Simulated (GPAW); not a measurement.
# Near-edge structure at the F K edge of KAgF3 (Cmmm), part 2 of 3

What does one-electron theory with a core hole give for the F K edge of KAgF3 (Cmmm)?

GPAW 26.7.0; X-ray absorption from dipole matrix elements to empty bands, plane-wave PAW LDA.

So far. Step 4 (Spectrum without a core hole, F atom 4): Main maxima below 24 eV (height): 0.1 eV (1.90), 8.7 eV (2.54), 11.7 eV (1.42) and 18.9 eV (1.25). 

## Step 5: Supercell without a hole, the energy reference

Level of this step: plane-wave PAW DFT, LDA, self-consistent field (GPAW).

The photon energy needs a difference of total energies, so the cell and mesh of the coming hole run are first run without a hole.

Input file scf.py:

```python
import numpy as np
from ase import Atoms
from ase.parallel import parprint, paropen
from gpaw import GPAW, PW, FermiDirac, Mixer, MixerDif, setup_paths
from gpaw.test import gen
setup_paths.insert(0, '.')
gen('F', name='nch1s', xcname='LDA', corehole=(1, 0, 0), write_xml=True)
from gpaw.mpi import world
world.barrier()

atoms = Atoms('Ag4K4F12',
    cell=[[-6.186, 0, -4.15],
     [6.186, 0, -4.15],
     [0, -6.27, 4.15]],
    scaled_positions=[[0.75, 0.25, 0],
     [0.25, 0.25, 0.5],
     [0.25, 0.75, 0],
     [0.75, 0.75, 0.5],
     [0.75, 0.75, 0],
     [0.25, 0.75, 0.5],
     [0.25, 0.25, 0],
     [0.75, 0.25, 0.5],
     [0.5, 0, 0],
     [0, 0, 0.5],
     [0, 0.5, 0],
     [0.5, 0.5, 0.5],
     [0.75, 0, 0.75],
     [0.25, 0, 0.25],
     [0.25, 0.5, 0.75],
     [0.75, 0.5, 0.25],
     [0, 0.25, 0.25],
     [0.5, 0.25, 0.75],
     [0.5, 0.75, 0.25],
     [0, 0.75, 0.75]],
    pbc=True)
atoms.calc = calc = GPAW(legacy_gpaw=True, mode=PW(500), xc='LDA', setups={8: 'nch1s'},
    kpts={'size': (3, 3, 3), 'gamma': True}, occupations=FermiDirac(0.1),
    charge=0, mixer=Mixer(0.1, 5, 50), maxiter=150,
    convergence={'density': 0.0001}, txt='scf.txt')
energy = atoms.get_potential_energy() + calc.get_reference_energy()
ef = calc.get_fermi_level()
out = dict(energy=energy, fermi=ef, forces=atoms.get_forces().tolist())
parprint(f'all-electron energy {energy:.4f} eV, Fermi level {ef:.4f} eV')
ev = np.array([[calc.get_eigenvalues(k, s) for k in range(len(calc.get_ibz_k_points()))] for s in range(calc.get_number_of_spins())])
out['homo'], out['lumo'], out['counts'] = ev[ev < ef].max(), ev[ev > ef].min(), sorted(set((ev < ef).sum((0, 2)).tolist()))
out['filled'] = (ev[:, 0] < ef).sum(1).tolist()
import json
with paropen('out.json', 'w') as f:
    json.dump(out, f)
```

Started as:

```bash
> OMP_NUM_THREADS=1 mpirun -n 4 gpaw python scf.py
```

Numbers of over 12 decimals in the logs are rounded to 6 here.

What it wrote:

```text
Input parameters:
  convergence: {density: 0.0001}
  kpts: {gamma: True,
         size: (3, 3, 3)}
  maxiter: 150
  mixer: {backend: pulay,
          beta: 0.1,
          method: separate,
          nmaxold: 5,
          weight: 50}
  mode: {ecut: 500.0,
         name: pw}
  occupations: {fixmagmom: False,
                name: fermi-dirac,
                width: 0.1}
  setups: {8: nch1s}

Initialize ...

[...]
2s(2) :    -1.089490     1.062936
*s    :    -0.089490
2p(5) :    -0.415007     0.777410
*p    :     0.584993
*d    :     0.000000
--------------------------------

Diagonalizing with gridspacing h=0.050

state   all-electron     PAW
-------------------------------
2s:      -1.089490    -1.091166
2p:      -0.415007    -0.417133
*d:                    0.051257
*f:                    0.077758
-------------------------------
all-electron energy -675692.3383 eV, Fermi level 1.9414 eV
[key lines of the parts left out:]
Converged after 17 iterations.
Dipole moment: (0.000000, 0.000000, -0.000000) |e|*Ang
Free energy:    -84.104614
Fermi level: 1.94136
```

Run time: 2.8 min. Hardware: 4 MPI ranks of Arm Neoverse N1, shared host; peak memory 0.35 GiB.

Reference energy: -675692.338 eV with the cores included.

## Step 6: Spectrum with XCH, F atom 3

The holes are 7.4 Å apart. In GPAW the data set carries the hole's charge, so charge=0 means a charged cell and charge=-1 a neutral one. The excited electron is kept in the cell, where it fills the lowest empty states and screens the hole. After the field has converged, empty bands are computed with the density fixed and the dipole matrix elements are summed.

Input file xas.py:

```python
import numpy as np
from ase import Atoms
from ase.parallel import parprint, paropen
from gpaw import GPAW, PW, FermiDirac, Mixer, MixerDif, setup_paths
from gpaw.test import gen
setup_paths.insert(0, '.')
gen('F', name='fch1s', xcname='LDA', corehole=(1, 0, 1), write_xml=True)
from gpaw.mpi import world
world.barrier()

atoms = Atoms('Ag4K4F12',
    cell=[[-6.186, 0, -4.15],
     [6.186, 0, -4.15],
     [0, -6.27, 4.15]],
    scaled_positions=[[0.75, 0.25, 0],
     [0.25, 0.25, 0.5],
     [0.25, 0.75, 0],
     [0.75, 0.75, 0.5],
     [0.75, 0.75, 0],
     [0.25, 0.75, 0.5],
     [0.25, 0.25, 0],
     [0.75, 0.25, 0.5],
     [0.5, 0, 0],
     [0, 0, 0.5],
     [0, 0.5, 0],
     [0.5, 0.5, 0.5],
     [0.75, 0, 0.75],
     [0.25, 0, 0.25],
     [0.25, 0.5, 0.75],
     [0.75, 0.5, 0.25],
     [0, 0.25, 0.25],
     [0.5, 0.25, 0.75],
     [0.5, 0.75, 0.25],
     [0, 0.75, 0.75]],
    pbc=True)
atoms.calc = calc = GPAW(legacy_gpaw=True, mode=PW(500), xc='LDA', setups={8: 'fch1s'},
    kpts={'size': (3, 3, 3), 'gamma': True}, occupations=FermiDirac(0.1),
    charge=-1, mixer=Mixer(0.1, 5, 50), maxiter=150,
    convergence={'density': 0.0001}, txt='scf.txt')
energy = atoms.get_potential_energy() + calc.get_reference_energy()
ef = calc.get_fermi_level()
out = dict(energy=energy, fermi=ef, forces=atoms.get_forces().tolist())
parprint(f'all-electron energy {energy:.4f} eV, Fermi level {ef:.4f} eV')
ev = np.array([[calc.get_eigenvalues(k, s) for k in range(len(calc.get_ibz_k_points()))] for s in range(calc.get_number_of_spins())])
out['homo'], out['lumo'], out['counts'] = ev[ev < ef].max(), ev[ev > ef].min(), sorted(set((ev < ef).sum((0, 2)).tolist()))
out['filled'] = (ev[:, 0] < ef).sum(1).tolist()

from ase.units import Ha
from gpaw.xas import dipole_matrix_elements
nb = int(calc.get_number_of_electrons() / 2) + 194
top, nb = nb, nb + 8 + nb // 12
nscf = calc.fixed_density(kpts={'size': (4, 4, 4), 'gamma': True}, nbands=nb,
    convergence={'bands': top, 'eigenstates': 1e-5}, maxiter=60, txt='nscf.txt')
cell = atoms.cell.array
ops = [cell.T @ U.T @ np.linalg.inv(cell.T) for U in nscf.wfs.kd.symmetry.op_scc]
E = np.arange(-6, 34, 0.1)
fwhm = np.interp(E, [4, 25], [0.9, 3.5])
Y, X, zero, highest = 0, 0, 1e9, 1e9
for spin in range(nscf.get_number_of_spins()):
    wfs = nscf.wfs
    A = dipole_matrix_elements(wfs.setups[8])
    eps = np.zeros((wfs.kd.nibzkpts, nb))
    d = np.zeros((3, A.shape[1], wfs.kd.nibzkpts, nb), complex)
    for kpt in wfs.kpt_u:
        if kpt.s == spin and 8 in kpt.P_ani:
            eps[kpt.k] = kpt.eps_n * Ha
            d[:, :, kpt.k] = (kpt.weight * wfs.nspins / 2) ** 0.5 * np.inner(A, kpt.P_ani[8])
    world.sum(eps)
    world.sum(d)
    T = np.einsum('amkn,bmkn->abkn', d, d.conj()).real
    T = sum(np.einsum('ai,ijkn,bj->abkn', R, T, R) for R in ops) / len(ops)
    empty = eps > ef
    zero, highest = min(zero, eps[empty].min()), min(highest, eps[:, top - 1].min())
    lines = [(eps, T, empty)] if spin == 0 else lines + [(eps, T, empty)]
for eps, T, empty in lines:
    f = np.einsum('aakn->akn', T).reshape(3, -1)
    x = eps.ravel() - zero
    w = np.interp(x, E, fwhm) / 2.35482
    g = np.exp(-0.5 * ((E[:, None] - x) / w) ** 2) / (w * (2 * np.pi) ** 0.5)
    Y = Y + (f * empty.ravel()) @ g.T
    X = X + (f * ~empty.ravel()) @ g.T
out.update(E=E.round(2).tolist(), xas=Y.tolist(), xes=X.tolist(), zero=zero, valid=highest - zero, nk=len(eps), nb=nb)
for i in range(0, len(E), 10):
    parprint(f'{E[i]:7.2f}', *(f'{v:10.3e}' for v in Y[:, i]))
import json
with paropen('out.json', 'w') as f:
    json.dump(out, f)
```

Started as:

```bash
> OMP_NUM_THREADS=1 mpirun -n 4 gpaw python xas.py
```

What it wrote:

```text
Input parameters:
  charge: -1
  convergence: {density: 0.0001}
  kpts: {gamma: True,
         size: (3, 3, 3)}
  maxiter: 150
  mixer: {backend: pulay,
          beta: 0.1,
          method: separate,
          nmaxold: 5,
          weight: 50}
  mode: {ecut: 500.0,
         name: pw}
  occupations: {fixmagmom: False,
                name: fermi-dirac,
                width: 0.1}
  setups: {8: fch1s}

Initialize ...

[... PAW data sets ...]

Reference energy: -674904.993568  # eV

Spin-paired calculation

[... convergence settings ...]
Symmetries present (total): 4
  [... symmetry matrices ...]

27 k-points: 3 x 3 x 3 Monkhorst-Pack grid
10 k-points in the irreducible part of the Brillouin zone
       k-points in crystal coordinates                weights
   0:     0.00000000    0.00000000    0.00000000          1/27
   1:     0.00000000    0.00000000    0.33333333          2/27
   2:     0.00000000    0.33333333    0.00000000          4/27
   3:     0.00000000    0.33333333    0.33333333          2/27
   4:     0.33333333   -0.33333333    0.00000000          2/27
   5:     0.33333333   -0.33333333    0.33333333          4/27
   6:     0.33333333    0.00000000    0.00000000          4/27
   7:     0.33333333    0.00000000    0.33333333          2/27
   8:     0.33333333    0.33333333   -0.33333333          2/27
   9:     0.33333333    0.33333333    0.33333333          4/27

Wave functions: Plane wave expansion
  Cutoff energy: 500.000 eV
  Number of coefficients (min, max): 8155, 8189
  Pulay-stress correction: 0.000000 eV/Ang^3 (de/decut=0.000000)
  Using FFTW library
  Wavefunction extrapolation:
    Improved wavefunction reuse through dual PAW basis

Occupation numbers: Fermi-Dirac:
  width: 0.1000  # eV

Eigensolver
   Davidson(niter=2)

Densities:
  Coarse grid: 40*40*40 grid
  Fine grid: 80*80*80 grid
  Total Charge: 0.000000

Density mixing:
  Method: separate
  Backend: pulay
  Linear mixing parameter: 0.1
  old densities: 5
  Width of damping distribution: 1.1
  Damping of long wavelength oscillations: 50

[... Hamiltonian set-up ...]
Number of atoms: 20
Number of atomic orbitals: 116
Number of bands in calculation: 116
Number of valence electrons: 189
Bands to converge: occupied

... initialized

Initializing position-dependent things.

Density initialized from atomic densities
Creating initial wave functions:
  116 bands from LCAO basis set

                    F

                 F      F
                    Ag
       F      FF     KF      FF
            K       F      K
              Ag             Ag
                 F      F
                    Ag
                     K

Atomic positions and initial magnetic moments

Positions:
   0 Ag    -3.093000    0.000000   -4.150000    ( 0.0000,  0.0000,  0.0000)
   1 Ag     0.000000   -3.135000    0.000000    ( 0.0000,  0.0000,  0.0000)
   2 Ag     3.093000    0.000000   -4.150000    ( 0.0000,  0.0000,  0.0000)
   3 Ag     0.000000   -3.135000   -4.150000    ( 0.0000,  0.0000,  0.0000)
   4 K      0.000000    0.000000   -6.225000    ( 0.0000,  0.0000,  0.0000)
   5 K      3.093000   -3.135000   -2.075000    ( 0.0000,  0.0000,  0.0000)
   6 K      0.000000    0.000000   -2.075000    ( 0.0000,  0.0000,  0.0000)
[...]
17 F     -1.546500   -4.702500    0.000000    ( 0.0000,  0.0000,  0.0000)
  18 F      1.546500   -1.567500   -4.150000    ( 0.0000,  0.0000,  0.0000)
  19 F      4.639500   -4.702500    0.000000    ( 0.0000,  0.0000,  0.0000)

Unit cell:
           periodic     x           y           z      points  spacing
  1. axis:    yes   -6.186000    0.000000   -4.150000    40     0.1510
  2. axis:    yes    6.186000    0.000000   -4.150000    40     0.1510
  3. axis:    yes    0.000000   -6.270000    4.150000    40     0.1567

  Lengths:   7.449100   7.449100   7.519003
  Angles:  107.908080 107.908080 112.287073

Effective grid spacing dv^(1/3) = 0.1713

iter:   1  -112.181559
iter:   2  -105.513556   -1.31  -1.35
iter:   3  -101.981968   -1.30  -1.44
iter:   4  -101.677690   -1.62  -1.57
iter:   5  -101.595820   -2.07  -1.67
iter:   6  -100.522712   -2.09  -1.78
iter:   7  -100.495778   -3.13  -2.34
iter:   8  -100.549051c  -2.79  -2.49
iter:   9  -100.470700c  -3.74  -2.64
iter:  10  -100.465343c  -4.25  -2.95
iter:  11  -100.464701c  -4.66  -3.12
iter:  12  -100.464259c  -5.20  -3.37
iter:  13  -100.464482c  -5.44  -3.59
iter:  14  -100.464274c  -6.16  -3.79
iter:  15  -100.464232c  -6.67  -4.02c
iter:  16  -100.464236c  -6.17  -4.13c
iter:  17  -100.464230c  -7.68c -4.59c

Converged after 17 iterations.

Dipole moment: (-0.000000, 0.000000, -0.000000) |e|*Ang

Energy contributions relative to reference atoms: (reference = -674904.993568)

Kinetic:       +116.140869
Potential:     -116.678192
External:        +0.000000
XC:             -99.582310
Entropy (-ST):   -0.208046
Local:           -0.240574
SIC:             +0.000000
--------------------------
Free energy:   -100.568253
Extrapolated:  -100.464230

Showing only first 2 kpts
 Kpt  Band  Eigenvalues  Occupancy
  0    92      0.78875    2.00000
  0    93      2.76099    0.08273
  0    94      2.90924    0.01941
  0    95      3.22040    0.00087

  1    92      1.37080    1.99996
  1    93      2.29687    1.63462
  1    94      2.46364    0.91543
[...]
Fermi level: 2.44669

No gap
No difference between direct/indirect transitions

Forces in eV/Ang:
  0 Ag   -0.00000    0.00000   -2.51557
  1 Ag    0.00000   -0.00000    0.00000
  2 Ag    0.00000    0.00000    2.51557
  3 Ag    0.00000    0.00000    0.00000
  4 K    -0.42157    0.00000    0.00000
  5 K     0.00000    0.40239    0.00000
  6 K     0.42157    0.00000   -0.00000
[...]
17 F    -0.08683   -0.09143    0.20657
 18 F     0.08683    0.09143   -0.20657
 19 F    -0.08683   -0.09143   -0.20657
Scalar-relativistic atomic LDA calculation for F (Fluorine, Z=9)
Core hole in 1s state (1s occupation: 1.0)
300 radial gridpoints.
|------------------------------------------------|
|------------------------------------------------|
[... the atom generator's iteration count ...]

Energy contributions:
-------------------------
Kinetic:      +73.074518
XC:            -7.529720
Potential:   -138.883139
-------------------------
Total:        -73.338341

state      eigenvalue         ekin         rmax
-----------------------------------------------
1s^1.0 :   -27.508849    38.870947        0.112
2s^2.0 :    -1.877741     5.094802        0.712
2p^5.0 :    -1.212468     4.802793        0.605
-----------------------------------------------
(units: Bohr and Hartree)

Generating PAW setup
Kinetic energy of the core from tauc = 38.910803
Cutoffs:
rc(s)=1.200
rc(p)=1.200
rc(d)=1.200
rc(vbar)=1.080
rc(comp)=1.200
rc(nct)=1.200

Kinetic energy of the core states: 38.870947
Charge: 1.0
Core electrons: 1.0
Valence electrons: 7.0
Pseudo-core charge: 0.000102
Shape function alpha=6.944
Pseudo-electron charge 5.398325
state    eigenvalue         norm
--------------------------------
2s(2) :    -1.877741     1.039630
*s    :    -0.877741
2p(5) :    -1.212468     0.663793
*p    :    -0.212468
*d    :     0.000000
--------------------------------

Diagonalizing with gridspacing h=0.050

state   all-electron     PAW
-------------------------------
2s:      -1.877741    -1.879888
2p:      -1.212468    -1.215269
*d:                   -0.058611
*f:                   -0.013370
-------------------------------
all-electron energy -675005.4578 eV, Fermi level 2.4467 eV
[...]
31.00  3.248e-05  3.314e-05  6.860e-05
  32.00  2.902e-05  2.905e-05  6.732e-05
  33.00  2.814e-05  2.798e-05  5.535e-05
```

Run time: 19 min. Hardware: 4 MPI ranks; peak memory 0.84 GiB; 76 min of CPU time.

The F K spectrum, F atom 3, excited-electron core hole (neutral cell) (energy from the lowest empty level; intensity scaled to a mean of 1 over the first 20 eV; polarised curves are means over the symmetry-equivalent atoms):

```csv
E (eV),isotropic,ε ∥ x,ε ∥ y,ε ∥ z
-2.0,0.00,0.00,0.00,0.00
-1.5,0.00,0.00,0.00,0.00
-1.0,0.01,0.00,0.00,0.02
-0.5,0.14,0.00,0.00,0.41
0.0,0.54,0.00,0.00,1.62
0.5,0.49,0.00,0.00,1.47
1.0,0.12,0.00,0.00,0.35
1.5,0.01,0.00,0.00,0.02
2.0,0.01,0.01,0.01,0.02
2.5,0.03,0.02,0.02,0.06
3.0,0.09,0.05,0.05,0.17
3.5,0.20,0.10,0.10,0.40
4.0,0.58,0.25,0.25,1.24
4.5,1.13,0.44,0.44,2.49
5.0,1.56,0.73,0.74,3.21
5.5,1.85,1.39,1.41,2.73
6.0,2.10,2.25,2.30,1.74
6.5,2.22,2.67,2.74,1.24
7.0,2.05,2.44,2.45,1.25
7.5,1.96,2.11,1.96,1.81
8.0,1.89,1.74,1.54,2.38
8.5,1.58,1.24,1.11,2.39
9.0,1.24,0.84,0.79,2.07
9.5,1.05,0.73,0.71,1.72
10.0,0.96,0.79,0.78,1.31
10.5,0.92,0.87,0.89,1.01
11.0,0.94,0.89,0.91,1.01
11.5,0.95,0.81,0.83,1.21
12.0,0.91,0.66,0.66,1.40
12.5,0.80,0.49,0.49,1.42
13.0,0.67,0.37,0.37,1.26
13.5,0.55,0.31,0.33,1.02
14.0,0.49,0.32,0.36,0.79
14.5,0.51,0.43,0.50,0.61
15.0,0.65,0.67,0.78,0.49
15.5,0.89,1.05,1.20,0.42
16.0,1.18,1.51,1.66,0.38
16.5,1.42,1.89,2.02,0.36
17.0,1.53,2.08,2.14,0.37
17.5,1.48,2.03,2.00,0.41
18.0,1.33,1.80,1.71,0.48
18.5,1.14,1.51,1.39,0.54
19.0,0.97,1.23,1.11,0.58
19.5,0.83,1.01,0.92,0.57
20.0,0.73,0.85,0.79,0.54
20.5,0.66,0.76,0.72,0.51
21.0,0.64,0.73,0.70,0.49
21.5,0.67,0.75,0.73,0.52
22.0,0.74,0.82,0.80,0.60
22.5,0.85,0.93,0.91,0.71
23.0,0.97,1.05,1.03,0.84
23.5,1.10,1.19,1.15,0.96
24.0,1.21,1.31,1.26,1.06
24.5,1.29,1.40,1.35,1.13
25.0,1.35,1.45,1.41,1.18
25.5,1.37,1.47,1.44,1.21
26.0,1.37,1.45,1.45,1.22
26.5,1.36,1.43,1.45,1.21
27.0,1.36,1.41,1.46,1.21
27.5,1.37,1.40,1.48,1.23
28.0,1.40,1.41,1.50,1.30
28.5,1.46,1.42,1.52,1.43
29.0,1.52,1.42,1.52,1.63
29.5,1.59,1.40,1.49,1.88
30.0,1.64,1.35,1.42,2.14
30.5,1.66,1.28,1.32,2.37
31.0,1.65,1.20,1.22,2.53
31.5,1.61,1.12,1.13,2.57
32.0,1.54,1.07,1.07,2.48
```

Main maxima below 24 eV (height): 0.2 eV (0.62), 6.4 eV (2.22) and 17.1 eV (1.53). 

The total-energy difference is 686.88 eV. One term is added: -9.89 eV, since the hole is spin-paired here and a spin-polarised one costs that much less in the free atom (computed apart). The photon energy is then 676.99 eV. The functional leaves an error in such absolute values: in the free atom LDA prices this hole 4.7 eV below PBE (computed apart), and PBE is itself good to a few eV.

## Step 7: Spectrum with XCH, F atom 4

The holes are 7.4 Å apart. The excited electron is kept in the cell, where it fills the lowest empty states and screens the hole. After the field has converged, empty bands are computed with the density fixed and the dipole matrix elements are summed.

Edit xas.py of step 6 so:

```diff
@@ -35,3 +35,3 @@
     pbc=True)
-atoms.calc = calc = GPAW(legacy_gpaw=True, mode=PW(500), xc='LDA', setups={8: 'fch1s'},
+atoms.calc = calc = GPAW(legacy_gpaw=True, mode=PW(500), xc='LDA', setups={12: 'fch1s'},
     kpts={'size': (3, 3, 3), 'gamma': True}, occupations=FermiDirac(0.1),
@@ -60,3 +60,3 @@
     wfs = nscf.wfs
-    A = dipole_matrix_elements(wfs.setups[8])
+    A = dipole_matrix_elements(wfs.setups[12])
     eps = np.zeros((wfs.kd.nibzkpts, nb))
@@ -64,5 +64,5 @@
     for kpt in wfs.kpt_u:
-        if kpt.s == spin and 8 in kpt.P_ani:
+        if kpt.s == spin and 12 in kpt.P_ani:
             eps[kpt.k] = kpt.eps_n * Ha
-            d[:, :, kpt.k] = (kpt.weight * wfs.nspins / 2) ** 0.5 * np.inner(A, kpt.P_ani[8])
+            d[:, :, kpt.k] = (kpt.weight * wfs.nspins / 2) ** 0.5 * np.inner(A, kpt.P_ani[12])
     world.sum(eps)
```

What it wrote:

```text
Input parameters:
  charge: -1
  convergence: {density: 0.0001}
  kpts: {gamma: True,
         size: (3, 3, 3)}
  maxiter: 150
  mixer: {backend: pulay,
          beta: 0.1,
          method: separate,
          nmaxold: 5,
          weight: 50}
  mode: {ecut: 500.0,
         name: pw}
  occupations: {fixmagmom: False,
                name: fermi-dirac,
                width: 0.1}
  setups: {12: fch1s}

Initialize ...

[...]
*p    :    -0.212468
*d    :     0.000000
--------------------------------

Diagonalizing with gridspacing h=0.050

state   all-electron     PAW
-------------------------------
2s:      -1.877741    -1.879888
2p:      -1.212468    -1.215269
*d:                   -0.058611
*f:                   -0.013370
-------------------------------
all-electron energy -675006.0264 eV, Fermi level 2.4993 eV
[...]
32.00  4.346e-05  3.993e-05  3.525e-05
  33.00  3.471e-05  3.123e-05  2.834e-05
[key lines of the parts left out:]
Converged after 16 iterations.
Dipole moment: (-0.530223, -0.610599, 0.048434) |e|*Ang
Free energy:   -101.113871
Fermi level: 2.49932
```

The job ended after 19 min (4 MPI ranks; peak memory 0.84 GiB; 75 min of CPU time).

The F K spectrum, F atom 4, excited-electron core hole (neutral cell) (energy from the lowest empty level; intensity scaled to a mean of 1 over the first 20 eV; polarised curves are means over the symmetry-equivalent atoms):

```csv
E (eV),isotropic,ε ∥ x,ε ∥ y,ε ∥ z
-2.0,0.00,0.00,0.00,0.00
-1.0,0.00,0.00,0.00,0.00
0.0,0.17,0.25,0.26,0.00
1.0,0.05,0.08,0.08,0.00
2.0,0.01,0.01,0.01,0.01
3.0,0.09,0.11,0.11,0.05
4.0,0.62,0.77,0.81,0.29
5.0,1.51,1.76,1.88,0.88
6.0,2.22,2.09,2.18,2.40
7.0,2.13,1.91,1.99,2.48
8.0,2.03,2.15,2.07,1.89
9.0,1.21,1.38,1.27,0.99
10.0,0.92,1.11,1.03,0.62
11.0,0.97,1.08,1.02,0.81
12.0,0.95,0.97,0.93,0.94
13.0,0.66,0.69,0.68,0.61
14.0,0.43,0.47,0.47,0.35
15.0,0.48,0.48,0.48,0.47
16.0,0.93,0.84,0.84,1.12
17.0,1.46,1.20,1.19,1.97
18.0,1.52,1.18,1.15,2.22
19.0,1.19,0.92,0.91,1.75
20.0,0.87,0.71,0.74,1.15
21.0,0.73,0.67,0.73,0.80
22.0,0.82,0.83,0.91,0.72
23.0,1.02,1.09,1.17,0.79
24.0,1.20,1.31,1.35,0.93
25.0,1.30,1.41,1.43,1.07
26.0,1.37,1.44,1.46,1.21
27.0,1.46,1.51,1.55,1.33
28.0,1.61,1.66,1.71,1.45
29.0,1.77,1.85,1.88,1.59
30.0,1.85,1.96,1.92,1.67
31.0,1.75,1.89,1.79,1.57
32.0,1.49,1.64,1.51,1.33
```

Main maxima below 24 eV (height): 0.3 eV (0.21), 6.3 eV (2.31), 11.5 eV (1.00) and 17.6 eV (1.56). 

The total-energy difference is 686.31 eV. With the free-atom term of -9.89 eV for this edge, the photon energy is 676.42 eV.

(Continued in part 3 of 3.)

[Banner, clock and machine lines of the logs are left out without a mark of their own.]

[Logs are printed without paths, hosts, clocks, repeated set-up lines and the standing remarks that a program may print on its own settings, such as how far it seeks lower states.]

[Hosts, paths, dates, database ids (printed as entryN), source tags and the programs' standing remarks are cut or masked in the printed files.]

[Lists of maxima count a maximum above −3 eV only where it reaches 4 % of the highest in the window and stands out from its surroundings by 2 % of it (1.5 % where it reaches 55 %); shoulders and weaker maxima are passed over, and of the rest the first, up to two pre-edge ones and the few strongest are named.]
